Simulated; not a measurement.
# Mg_B in BP (F-43m), charge 0

One charge state (0) of a substitutional impurity in BP (F-43m), run in a cell of 64 host atoms with 1 B taken out and 1 Mg put in.

Main program and level: unnamed code; plane-wave PAW DFT, r2SCAN; relaxation and single points of a defect supercell.

### 1. Starting point

The cell holds 64 atoms: 31 B, 32 P and 1 Mg. Cell: a = 9.073 Å, b = 9.073 Å, c = 9.073 Å, α = 90.0°, β = 90.0°, γ = 90.0°. It derives from BP (space group F-43m). Nearest the centre at fractional (0.500, 0.500, 0.500): Mg57 at 0.00 Å, P53 at 1.96 Å, P31 at 1.96 Å, P8 at 1.96 Å, P46 at 1.96 Å, B28 at 3.21 Å, B58 at 3.21 Å, B27 at 3.21 Å.

Screening for the image-charge correction: ε∞ = 9.31, ε0 = 9.42, computed on the host (DFPT, PBEsol, on the r2SCAN cell), and a cell off the functional's own equilibrium shifts the ionic part.

The cell's shortest repeat is 9.1 Å.

Spin is on, and the cell's moment is fixed at 1 μB.

### 2. Geometry, r2SCAN

Each atom starts 0.05 Å or so off its site in a random direction: a symmetric start keeps its symmetry, and would miss off-centre moves and Jahn–Teller distortions. Forces are taken at the zone centre alone. The electron count is odd, so at least one spin is unpaired; this run locks the moment at 1 μB.

File q0_M1.relax_smeared/input.yaml:

```yaml
crystal:
  lattice:
    - [9.07308355, 0.0, 0.0]
    - [0.0, 0.0, -9.07308355]
    - [0.0, 9.07308355, 0.0]
  atoms:
    - { symbol: B, position: [0.0, 0.0, 0.0] }
    - { symbol: B, position: [0.0, 0.25, 0.25] }
    - { symbol: B, position: [0.25, 0.0, 0.25] }
    - { symbol: B, position: [0.25, 0.25, 0.0] }
    - { symbol: P, position: [0.125, 0.125, 0.375] }
    - { symbol: P, position: [0.125, 0.375, 0.125] }
    - { symbol: P, position: [0.375, 0.125, 0.125] }
    - { symbol: P, position: [0.375, 0.375, 0.375] }
    - { symbol: B, position: [0.0, 0.0, 0.5] }
    - { symbol: B, position: [0.0, 0.25, 0.75] }
    - { symbol: B, position: [0.25, 0.0, 0.75] }
    - { symbol: B, position: [0.25, 0.25, 0.5] }
    - { symbol: P, position: [0.125, 0.125, 0.875] }
    - { symbol: P, position: [0.125, 0.375, 0.625] }
    - { symbol: P, position: [0.375, 0.125, 0.625] }
    - { symbol: P, position: [0.375, 0.375, 0.875] }
    - { symbol: B, position: [0.0, 0.5, 0.0] }
    - { symbol: B, position: [0.0, 0.75, 0.25] }
    - { symbol: B, position: [0.25, 0.5, 0.25] }
    - { symbol: B, position: [0.25, 0.75, 0.0] }
    - { symbol: P, position: [0.125, 0.625, 0.375] }
    - { symbol: P, position: [0.125, 0.875, 0.125] }
    - { symbol: P, position: [0.375, 0.625, 0.125] }
    - { symbol: P, position: [0.375, 0.875, 0.375] }
    - { symbol: B, position: [0.0, 0.5, 0.5] }
    - { symbol: B, position: [0.0, 0.75, 0.75] }
    - { symbol: B, position: [0.25, 0.5, 0.75] }
    - { symbol: B, position: [0.25, 0.75, 0.5] }
    - { symbol: P, position: [0.125, 0.625, 0.875] }
    - { symbol: P, position: [0.125, 0.875, 0.625] }
    - { symbol: P, position: [0.375, 0.625, 0.625] }
    - { symbol: P, position: [0.375, 0.875, 0.875] }
    - { symbol: B, position: [0.5, 0.0, 0.0] }
    - { symbol: B, position: [0.5, 0.25, 0.25] }
    - { symbol: B, position: [0.75, 0.0, 0.25] }
    - { symbol: B, position: [0.75, 0.25, 0.0] }
    - { symbol: P, position: [0.625, 0.125, 0.375] }
    - { symbol: P, position: [0.625, 0.375, 0.125] }
    - { symbol: P, position: [0.875, 0.125, 0.125] }
    - { symbol: P, position: [0.875, 0.375, 0.375] }
    - { symbol: B, position: [0.5, 0.0, 0.5] }
    - { symbol: B, position: [0.5, 0.25, 0.75] }
    - { symbol: B, position: [0.75, 0.0, 0.75] }
    - { symbol: B, position: [0.75, 0.25, 0.5] }
    - { symbol: P, position: [0.625, 0.125, 0.875] }
    - { symbol: P, position: [0.625, 0.375, 0.625] }
    - { symbol: P, position: [0.875, 0.125, 0.625] }
    - { symbol: P, position: [0.875, 0.375, 0.875] }
    - { symbol: B, position: [0.5, 0.5, 0.0] }
    - { symbol: B, position: [0.5, 0.75, 0.25] }
    - { symbol: B, position: [0.75, 0.5, 0.25] }
    - { symbol: B, position: [0.75, 0.75, 0.0] }
    - { symbol: P, position: [0.625, 0.625, 0.375] }
    - { symbol: P, position: [0.625, 0.875, 0.125] }
    - { symbol: P, position: [0.875, 0.625, 0.125] }
    - { symbol: P, position: [0.875, 0.875, 0.375] }
    - { symbol: Mg, position: [0.5, 0.5, 0.5] }
    - { symbol: B, position: [0.5, 0.75, 0.75] }
    - { symbol: B, position: [0.75, 0.5, 0.75] }
    - { symbol: B, position: [0.75, 0.75, 0.5] }
    - { symbol: P, position: [0.625, 0.625, 0.875] }
    - { symbol: P, position: [0.625, 0.875, 0.625] }
    - { symbol: P, position: [0.875, 0.625, 0.625] }
    - { symbol: P, position: [0.875, 0.875, 0.875] }
  host:
    repeats: [2, 2, 2]
    atoms:
      - { symbol: B, position: [0.0, 0.0, 0.0] }
      - { symbol: B, position: [0.0, 0.5, 0.5] }
      # ... 6 more atoms of the perfect host
basis:
  ecutwfc: 500
  xc_grid: 2
hamiltonian:
  xc: r2scan
kpoints:
  mp_grid: { grid: [1, 1, 1] }
magnetization:
  spin_polarized: true
  initial_magnetization: 1
  spin_locking: { lock_magnetization: hard }
scf:
  occupations: { method: fermi_dirac, width: 0.01 }
  max_iter: 100
output:
  forces: true
  charged_corrections:
    epsilon: 9.31
    static_epsilon: 9.42
    defect_position: [0.5, 0.5, 0.5]
relax:
  f_tol: 0.01
  max_steps: 80
  random_displacement: { amplitude: 0.05, seed: 5681 }
checkpoint:
  write: "../q0_M1.relax_smeared.run"
  compress: false
  write_wavefunctions: true
  write_every: 100000
```

Launch:

```console
$ dft run input.yaml --threads 4 --pin off --max-ram 9420MiB --backend cpu --events-out ev --progress --plain --runs-dir out
```

Numbers of over 12 decimals in the logs are rounded to 6 here.

Log:

```text
[... repeated set-up lines and file paths are left out, and long positions are rounded to six places ...]
Warning: This run holds its total moment fixed (magnetization.spin_locking.lock_magnetization: hard) and mixes its density by anderson or broyden (scf.mixing.algorithm, typed or taken by auto). [...]
Engine: dft, aarch64-unknown-linux-gnu
Pseudopotentials: kind: paw
Pseudopotential: B, paw, valence charge 3, recommended cutoff 500 eV (meta_gga), B.paw
Pseudopotential: P, paw, valence charge 5, recommended cutoff 500 eV (meta_gga), P.paw
Pseudopotential: Mg, paw, valence charge 10, recommended cutoff 500 eV (meta_gga), Mg.paw
Functional definition: r2SCAN
  parameter k0 = 0.174
  parameter k1 = 0.065
  parameter a1 = 4.9479
  exchange = r2scan_x(k0 = k0, k1 = k1, a1 = a1)
  correlation = r2scan_c
Crystal: 64 atoms, lattice volume = 746.904 Å³
Basis set: ecut = 500 eV, 18949 PW (Γ), exchange–correlation on 144×144×144 points (8 copies of the dense FFT grid, shifted against one another)
Bands: 196, of which v1, the nominal top of the filled ones, is band 132 counted from 1 (131 counted from 0)
Symmetry: 1 space group operations
k-points: 1
Non-local potential: B, projectors of the file, l = 0: 2, l = 1: 2, l = 2: 1
Non-local potential: P, projectors of the file, l = 0: 2, l = 1: 2, l = 2: 2
Non-local potential: Mg, projectors of the file, l = 0: 3, l = 1: 2, l = 2: 1
PAW form: soft (Blöchl's): semilocal exchange-correlation on the pseudo side does not see the compensation charge
PAW frozen core: B, regenerated for the run's functional (the file was generated under x = pbe(κ = 0.804, μ = 0.219515), c = pbe(β = 0.066725))
PAW frozen core: P, regenerated for the run's functional (the file was generated under x = pbe(κ = 0.804, μ = 0.219515), c = pbe(β = 0.066725))
PAW frozen core: Mg, regenerated for the run's functional (the file was generated under x = pbe(κ = 0.804, μ = 0.219515), c = pbe(β = 0.066725))
PAW one-centre angular grid: B, 302 points (default); XC on 160 Gauss nodes
PAW one-centre angular grid: P, 302 points (default); XC on 160 Gauss nodes
PAW one-centre angular grid: Mg, 302 points (default); XC on 224 Gauss nodes
Initial density: superposition of atomic densities (chi_scale 0.1, normalization cell, long waves kept (reshape's long-wave potential 0.18 eV rms))
Starting moments: Σ|m| = 1 μB on 64 of 64 sites
Initial wavefunctions: pseudopotential atomic-orbital guess
Functional: x = r2scan, c = r2scan; τ floored in thin density (d = 2e-4 eV/Å³)
SCF iter   1: F=—  HF=-31100.403145 eV  |F-HF|=—  |Δ(HF+E_count)|=         —  Δρ=4.44e-2 (↑4.44e-2 ↓4.35e-2)  dr2=6.62e1  dr2_τ=1.65e0  dr2_m=4.75e-3  M=1.000 μB ∫|m|=1.003 μB  β_m=1.20  ethr=3.10e-3  ⟨swp⟩=8.0  Hψ=2026  notcnv=0  defer=48
preconditioner: auto → Kerker (q_TF=auto, 2.293 Å⁻¹)  [metal: Δε(μ)=0.013 eV  Ē_g=11.531 eV  σ=0.010 eV  W_gap=0.32  n_scr=146 (ndim 8)  ℏωp=21.7 eV  f_vac=0.000  D(μ)=45.00/eV (n_scr^D=460)]
spin=Collinear: Kerker preconditioning applied to the charge; magnetization (m = ρ↑ − ρ↓) channel mixes plain (no charge-response kernel on spin).
SCF iter   2: F=—  HF=-31092.604931 eV  |F-HF|=—  |Δ(HF+E_count)|=    7.80e0  Δρ=3.23e-2 (↑3.23e-2 ↓3.21e-2)  dr2=3.67e1  dr2_τ=5.24e-2  dr2_m=8.33e-4  M=1.000 μB ∫|m|=1.129 μB  β_m=1.20  ethr=3.10e-3  ⟨swp⟩=3.0  Hψ=728  notcnv=0  defer=116  κ⁻¹=1.0e0(r=1)
SCF iter   3: F=—  HF=-31086.361707 eV  |F-HF|=—  |Δ(HF+E_count)|=    6.24e0  Δρ=1.02e-2 (↑9.99e-3 ↓1.02e-2)  dr2=4.03e0  dr2_τ=1.21e-2  dr2_m=1.55e-3  M=1.000 μB ∫|m|=1.320 μB  β_m=1.20  ethr=3.10e-3  ⟨swp⟩=5.0  Hψ=572  notcnv=0  defer=116  κ⁻¹=5.9e-2(r=2)
SCF iter   4: F=—  HF=-31086.192479 eV  |F-HF|=—  |Δ(HF+E_count)|=   1.69e-1  Δρ=5.25e-3 (↑5.25e-3 ↓5.22e-3)  dr2=9.05e-1  dr2_τ=5.04e-3  dr2_m=3.07e-4  M=1.000 μB ∫|m|=1.241 μB  β_m=1.20  ethr=1.53e-3  ⟨swp⟩=3.0  Hψ=676  notcnv=0  defer=116  κ⁻¹=8.2e-3(r=3)
SCF iter   5: F=—  HF=-31086.144621 eV  |F-HF|=—  |Δ(HF+E_count)|=   4.79e-2  Δρ=1.74e-3 (↑1.74e-3 ↓1.70e-3)  dr2=9.90e-2  dr2_τ=5.62e-4  dr2_m=3.92e-4  M=1.000 μB ∫|m|=1.136 μB  β_m=1.20  ethr=3.44e-4  ⟨swp⟩=4.0  Hψ=559  notcnv=0  defer=116  κ⁻¹=7.7e-4(r=4)
SCF iter   6: F=—  HF=-31086.155528 eV  |F-HF|=—  |Δ(HF+E_count)|=   1.09e-2  Δρ=1.04e-3 (↑1.04e-3 ↓1.01e-3)  dr2=1.73e-2  dr2_τ=3.98e-4  dr2_m=1.46e-4  M=1.000 μB ∫|m|=1.163 μB  β_m=1.20  ethr=3.76e-5  ⟨swp⟩=3.5  Hψ=507  notcnv=0  defer=116  κ⁻¹=1.2e-4(r=5)
SCF iter   7: F=—  HF=-31086.161153 eV  |F-HF|=—  |Δ(HF+E_count)|=   5.63e-3  Δρ=4.44e-4 (↑3.74e-4 ↓4.44e-4)  dr2=3.52e-3  dr2_τ=7.40e-5  dr2_m=1.18e-4  M=1.000 μB ∫|m|=1.164 μB  β_m=1.20  ethr=6.58e-6  ⟨swp⟩=4.0  Hψ=477  notcnv=0  defer=116  κ⁻¹=5.9e-5(r=6)
SCF iter   8: F=—  HF=-31086.162232 eV  |F-HF|=—  |Δ(HF+E_count)|=   1.08e-3  Δρ=3.34e-4 (↑2.20e-4 ↓3.34e-4)  dr2=2.44e-3  dr2_τ=2.25e-5  dr2_m=4.72e-5  M=1.000 μB ∫|m|=1.164 μB  β_m=1.20  ethr=1.34e-6  ⟨swp⟩=2.0  Hψ=479  notcnv=0  defer=116  κ⁻¹=6.2e-6(r=7)
SCF iter   9: F=—  HF=-31086.162564 eV  |F-HF|=—  |Δ(HF+E_count)|=   3.32e-4  Δρ=2.37e-4 (↑2.00e-4 ↓2.37e-4)  dr2=1.28e-3  dr2_τ=8.36e-6  dr2_m=6.91e-6  M=1.000 μB ∫|m|=1.168 μB  β_m=1.20  ethr=9.27e-7  ⟨swp⟩=2.5  Hψ=634  notcnv=0  defer=116  κ⁻¹=4.1e-6(r=8)
SCF iter  10: F=—  HF=-31086.162494 eV  |F-HF|=—  |Δ(HF+E_count)|=   6.92e-5  Δρ=1.82e-4 (↑7.20e-5 ↓1.82e-4)  dr2=3.87e-4  dr2_τ=4.73e-6  dr2_m=8.57e-5  M=1.000 μB ∫|m|=1.171 μB  β_m=1.20  ethr=4.88e-7  ⟨swp⟩=2.5  Hψ=540  notcnv=0  defer=116  κ⁻¹=1.4e-6(r=8)
SCF iter  11: F=—  HF=-31086.162672 eV  |F-HF|=—  |Δ(HF+E_count)|=   1.78e-4  Δρ=1.47e-4 (↑4.11e-5 ↓1.47e-4)  dr2=2.71e-4  dr2_τ=2.47e-6  dr2_m=4.48e-5  M=1.000 μB ∫|m|=1.169 μB  β_m=1.20  ethr=1.47e-7  ⟨swp⟩=2.0  Hψ=518  notcnv=0  defer=116  κ⁻¹=5.7e-6(r=8)
SCF iter  12: F=—  HF=-31086.162744 eV  |F-HF|=—  |Δ(HF+E_count)|=   7.15e-5  Δρ=8.55e-5 (↑3.06e-5 ↓8.55e-5)  dr2=1.02e-4  dr2_τ=7.97e-7  dr2_m=1.35e-5  M=1.000 μB ∫|m|=1.169 μB  β_m=1.20  ethr=1.03e-7  ⟨swp⟩=2.5  Hψ=539  notcnv=0  defer=116  κ⁻¹=5.8e-6(r=8)
SCF iter  13: F=—  HF=-31086.162765 eV  |F-HF|=—  |Δ(HF+E_count)|=   2.09e-5  Δρ=1.44e-5 (↑1.44e-5 ↓1.18e-5)  dr2=2.70e-6  dr2_τ=5.28e-8  dr2_m=4.91e-7  M=1.000 μB ∫|m|=1.169 μB  β_m=1.20  ethr=3.89e-8  ⟨swp⟩=2.5  Hψ=575  notcnv=0  defer=116  κ⁻¹=1.1e-5(r=8)
SCF iter  14: F=—  HF=-31086.162767 eV  |F-HF|=—  |Δ(HF+E_count)|=   2.51e-6  Δρ=7.43e-6 (↑6.46e-6 ↓7.43e-6)  dr2=1.02e-6  dr2_τ=2.43e-8  dr2_m=9.72e-8  M=1.000 μB ∫|m|=1.168 μB  β_m=1.20  ethr=9.51e-10  ⟨swp⟩=5.0  Hψ=1175  notcnv=0  κ⁻¹=4.1e-5(r=8)
[...]
[... the SCF cycles and remarks between the steps are left out from here to the last step ...]
relax step   2: F+E_penalty+E_count = -31091.51646547 eV  Δ(F+E_penalty+E_count) = -5.354e0 eV  max|allowed force component| = 2.317e0 eV/Å  Δτ_max = 0.1949 Å  (11 SCF iters, dr2 threshold 1.00e-4 eV, accepted)
relax step   3: F+E_penalty+E_count = -31092.82320303 eV  Δ(F+E_penalty+E_count) = -1.307e0 eV  max|allowed force component| = 5.321e-1 eV/Å  Δτ_max = 0.2000 Å  (10 SCF iters, dr2 threshold 1.00e-4 eV, accepted)
relax step   4: F+E_penalty+E_count = -31092.94348801 eV  Δ(F+E_penalty+E_count) = -1.203e-1 eV  max|allowed force component| = 2.951e-1 eV/Å  Δτ_max = 0.0902 Å  (11 SCF iters, dr2 threshold 1.77e-5 eV, accepted)
relax step   5: F+E_penalty+E_count = -31092.84754526 eV  Δ(F+E_penalty+E_count) = +9.594e-2 eV  max|allowed force component| = 7.090e-1 eV/Å  Δτ_max = 0.0715 Å  (9 SCF iters, dr2 threshold 5.44e-6 eV, rejected (line search))
relax step   6: F+E_penalty+E_count = -31092.97264845 eV  Δ(F+E_penalty+E_count) = -2.916e-2 eV  max|allowed force component| = 5.374e-2 eV/Å  Δτ_max = 0.0216 Å  (12 SCF iters, accepted)
relax step   7: F+E_penalty+E_count = -31092.97438054 eV  Δ(F+E_penalty+E_count) = -1.732e-3 eV  max|allowed force component| = 4.110e-2 eV/Å  Δτ_max = 0.0064 Å  (9 SCF iters, dr2 threshold 1.81e-7 eV, accepted)
relax step   8: F+E_penalty+E_count = -31092.97563875 eV  Δ(F+E_penalty+E_count) = -1.258e-3 eV  max|allowed force component| = 3.192e-2 eV/Å  Δτ_max = 0.0084 Å  (10 SCF iters, dr2 threshold 1.06e-7 eV, accepted)
relax step   9: F+E_penalty+E_count = -31092.97599834 eV  Δ(F+E_penalty+E_count) = -3.596e-4 eV  max|allowed force component| = 8.432e-3 eV/Å  Δτ_max = 0.0034 Å  (7 SCF iters, dr2 threshold 5.96e-7 eV, accepted)
iter 1 solved again at ethr=2.07e-11 eV; its pass at ethr=3.10e-3 eV (dr2=5.44e-8 eV) is discarded
SCF iter   1: F=—  HF=-31092.975998 eV  |F-HF|=—  |Δ(HF+E_count)|=         —  Δρ=1.52e-6 (↑1.52e-6 ↓1.51e-6)  dr2=5.43e-8  dr2_τ=4.85e-10  dr2_m=5.04e-10  M=1.000 μB ∫|m|=1.203 μB  β_m=1.20  ethr=2.07e-11  ⟨swp⟩=1.5  Hψ=1093  notcnv=0  defer=112
SCF iter   2: F=-31092.975998 eV  HF=-31092.975998 eV  |F-HF|=7.20e-9  |Δ(HF+E_count)|=   6.96e-9  Δρ=1.13e-6 (↑1.13e-6 ↓1.12e-6)  dr2=2.96e-8  dr2_τ=2.49e-10  dr2_m=5.47e-11  M=1.000 μB ∫|m|=1.203 μB  ethr=2.06e-11  ⟨swp⟩=2.0  Hψ=837  notcnv=0
SCF 10 converged in 2 iterations: F = -31092.975998 eV  dr2 = 2.96e-8
relax step  10: F+E_penalty+E_count = -31092.97599834 eV  Δ(F+E_penalty+E_count) = -6.592e-9 eV  max|allowed force component| = 8.433e-3 eV/Å  Δτ_max = 0.0000 Å  (2 SCF iters, accepted)
NSCF: frozen V_eff on 1 k-points
the band table was solved once a step of the walk had ended and its energy, with any forces and stress, was formed, with the checks that follow a solve (2202 applications of the Hamiltonian). They found nothing against the state; [...]
iter 1 solved again at ethr=1.13e-11 eV; its pass at ethr=3.10e-3 eV (dr2=2.96e-8 eV) is discarded
SCF iter   1: F=—  HF=-31092.975998 eV  |F-HF|=—  |Δ(HF+E_count)|=         —  Δρ=1.13e-6 (↑1.13e-6 ↓1.12e-6)  dr2=2.96e-8  dr2_τ=2.49e-10  dr2_m=5.49e-11  M=1.000 μB ∫|m|=1.203 μB  β_m=1.20  ethr=1.13e-11  ⟨swp⟩=1.0  Hψ=1092  notcnv=0
SCF iter   2: F=-31092.975998 eV  HF=-31092.975998 eV  |F-HF|=5.68e-9  |Δ(HF+E_count)|=   4.31e-9  Δρ=8.56e-7 (↑8.56e-7 ↓8.50e-7)  dr2=1.68e-8  dr2_τ=1.34e-10  dr2_m=1.36e-11  M=1.000 μB ∫|m|=1.203 μB  ethr=1.12e-11  ⟨swp⟩=3.0  Hψ=670  notcnv=0
SCF 11 converged in 2 iterations: F = -31092.975998 eV  dr2 = 1.68e-8
NSCF: frozen V_eff on 1 k-points
the band table was solved once a step of the walk had ended and its energy, with any forces and stress, was formed, with the checks that follow a solve (1458 applications of the Hamiltonian). They found nothing against the state; [...]
SCF converged after 2 iterations
Stability not checked: this state was not tested for a lower state beside it, because the mixer in use, unlike msr1, does not test its closes by its own steps (another_mixer; see scf.mixing.algorithm and scf.lower_state_search)
Magnetization: 1.0000 μB (132.0000 up, 131.0000 down)
Absolute magnetization: 1.2063 μB (∫|ρ↑−ρ↓|, with the PAW one-centre terms)
Spin contamination: 0.0022 ħ² per cell (⟨S²⟩ above its minimum at these occupations)
Per-site moments (μB) at R_I (Å): [(0.00803153, 0.810476), (0.00626748, 0.808424), (0.00627136, 0.808407), [... 61 left out ...]
Free energy (F): -31092.975998 eV
Harris-Foulkes:  -31092.975998 eV  (|F-HF|=5.68e-9)
Internal energy: -31092.975968 eV  (E = F + TS)
E sigma→0 (E₀):  -31092.975983 eV
Entropy (-TS):   -0.000030 eV (-0.000 meV/atom)
Fermi energy:    9.785746 (↑ 10.263332, ↓ 9.785391) eV
--- Per-component energies (eV) ---
  E_band       = 324.258219
  E_kinetic    = 3964.611706
  E_local      = -3873.519244  (includes V_loc(G=0)·N_el)
  E_nonlocal   = 1500.557541
  E_hartree    = 1212.952173
  E_xc         = -2922.966299
  E_vxc        = -3474.825054  (∫ρ·V_xc dr)
  E_paw        = -21202.876555  (= ΣΔE_a)
  E_vpaw       = -377.473205  (= ΣTr[D̂ρ^β])
  E_aug_tail   = -0.000034  (compensation charges beyond the density's cutoff)
  E_vtau       = 159.002119  (kinetic-family band-sum trace: ∫τ·v_τ [+ j·A + Jᵃ·Aᵃ] dr)
  E_ewald      = -9768.230395
  E_core_change = -3.504861  (= ΣΔE_core)
  E_smearing   = -0.000030  (= −TS)
  E_closure    = 0.000000  (closes the sum)
  Σ components = -31092.975998   (vs F -31092.975998, Δ=0.00e0)
--- Forces (eV/Å), atoms counted from 1 ---
  atom   1  B      0.00104198    -0.00207485    -0.00235662
  atom   2  B      0.00087568    -0.00227121    -0.00163285
  [... 5 atoms left out ...]
  atom   8  P     -0.00162132     0.00580711     0.00152242
  [... 18 atoms left out ...]
  atom  27  B      0.00184408     0.00000763    -0.00058316
  atom  28  B      0.00362199    -0.00241493     0.00162774
  [... 2 atoms left out ...]
  atom  31  P     -0.00569918     0.00261896    -0.00181994
  [... 10 atoms left out ...]
  atom  42  B      0.00288101     0.00013475    -0.00261734
  [... 3 atoms left out ...]
  atom  46  P     -0.00101136     0.00147981     0.00681680
  [... 6 atoms left out ...]
  atom  53  P     -0.00338304    -0.00097258     0.00294893
  [... 3 atoms left out ...]
  atom  57  Mg     0.00842257    -0.00231743    -0.00710121
  atom  58  B      0.00273224    -0.00069458     0.00203105
  atom  59  B      0.00159624    -0.00138169    -0.00340723
  [... 5 atoms left out ...]
  max |Σ_I F_I| component: 1.49e-3 eV/Å
--- Band table (eV) ---
  k-point 0 ↑: bands = ["-67.6037", "-32.7551", "-32.7140", "-32.7139", [... 188 left out ...] "16.2920", "16.3497", "16.3500", "16.3896"]
  k-point 0 ↓: bands = ["-67.5965", "-32.7319", "-32.7079", "-32.7078", [... 188 left out ...] "16.3443", "16.3730", "16.3733", "16.4151"]
--- Relaxed structure (10 steps of the walk, 9 accepted, 0 SCFs on fresh bases) ---
  F+E_penalty+E_count = -31092.97599834 eV   max|allowed force component| = 8.433e-3 eV/Å
  atoms:
    - { symbol: B, position: [-0.000208, 0.000212, -0.000498] }
    - { symbol: B, position: [-0.000420, 0.250359, 0.249426] }
    [... 5 atoms left out ...]
    - { symbol: P, position: [0.355600, 0.356026, 0.353813] }
    [... 18 atoms left out ...]
    - { symbol: B, position: [0.244898, 0.500305, 0.754406] }
    - { symbol: B, position: [0.244230, 0.755146, 0.500742] }
    [... 2 atoms left out ...]
    - { symbol: P, position: [0.355903, 0.645561, 0.643398] }
    [... 10 atoms left out ...]
    - { symbol: B, position: [0.499858, 0.245335, 0.754401] }
    [... 3 atoms left out ...]
    - { symbol: P, position: [0.645141, 0.356344, 0.643403] }
    [... 6 atoms left out ...]
    - { symbol: P, position: [0.647122, 0.647542, 0.352225] }
    [... 3 atoms left out ...]
    - { symbol: Mg, position: [0.499897, 0.500341, 0.498863] }
    - { symbol: B, position: [0.498586, 0.755107, 0.755036] }
    - { symbol: B, position: [0.754668, 0.499011, 0.755046] }
    [... 5 atoms left out ...]
```

Run time: 5.5 min. Hardware: 4 threads of Arm Neoverse N1, shared host; peak memory 1.7 GiB.

Step by step:

```
step  energy less that of the first step (eV)  largest force component (eV/Å)
   1                                   0.0000                          6.7626
   2                                  -5.3537                          2.3169
   3                                  -6.6604                          0.5321
   4                                  -6.7807                          0.2951
   5                                  -6.6848                          0.7090
   6                                  -6.8099                          0.0537
   7                                  -6.8116                          0.0411
   8                                  -6.8129                          0.0319
   9                                  -6.8132                          0.0084
  10                                  -6.8132                          0.0084
```

Relaxation step 5 was tried and not accepted.

The atoms that moved most (Å, from the sites as typed, ahead of the random displacement, the mean shift of all atoms taken out):

```
atom      dx      dy      dz  length
 P53   0.202  -0.201  -0.202   0.349
  P8  -0.175  -0.187   0.175   0.310
 P31  -0.172   0.173  -0.184   0.305
 P46   0.184   0.173   0.172   0.305
 B19  -0.052  -0.044   0.011   0.069
 B34  -0.011  -0.044   0.052   0.069
 B28  -0.051   0.012  -0.044   0.069
 B44   0.044   0.012   0.051   0.068
```

The largest force component ends at 0.0084 eV/Å, within the tolerance of 0.01 eV/Å. The energy fell by 6.81 eV, counted from the randomly displaced start.

Neighbours of Mg57 at the end:

```
atom  distance (Å)
  P8         2.272
 P31         2.272
 P46         2.272
 P53         2.310
 B50         3.251
 B51         3.251
 B60         3.255
 B12         3.272
 B34         3.272
 B19         3.272
 B28         3.275
 B44         3.275
 B27         3.275
 B42         3.275
 B58         3.278
 B59         3.278
```

(Part 1 of 3 ends here.)

[Logs are printed without paths, hosts, clocks, repeated set-up lines and the standing remarks that a program may print on its own settings, such as how far it seeks lower states.]

[Hosts, paths, dates, database ids (printed as entryN), source tags and the programs' standing remarks are cut or masked in the printed files.]

[A defect's name tells the site on which it was built; relaxed atoms can leave that site.]

[For some hosts the program warned that the k-mesh of the response run may be too coarse for force constants and the static dielectric constant; such warnings are not shown here.]
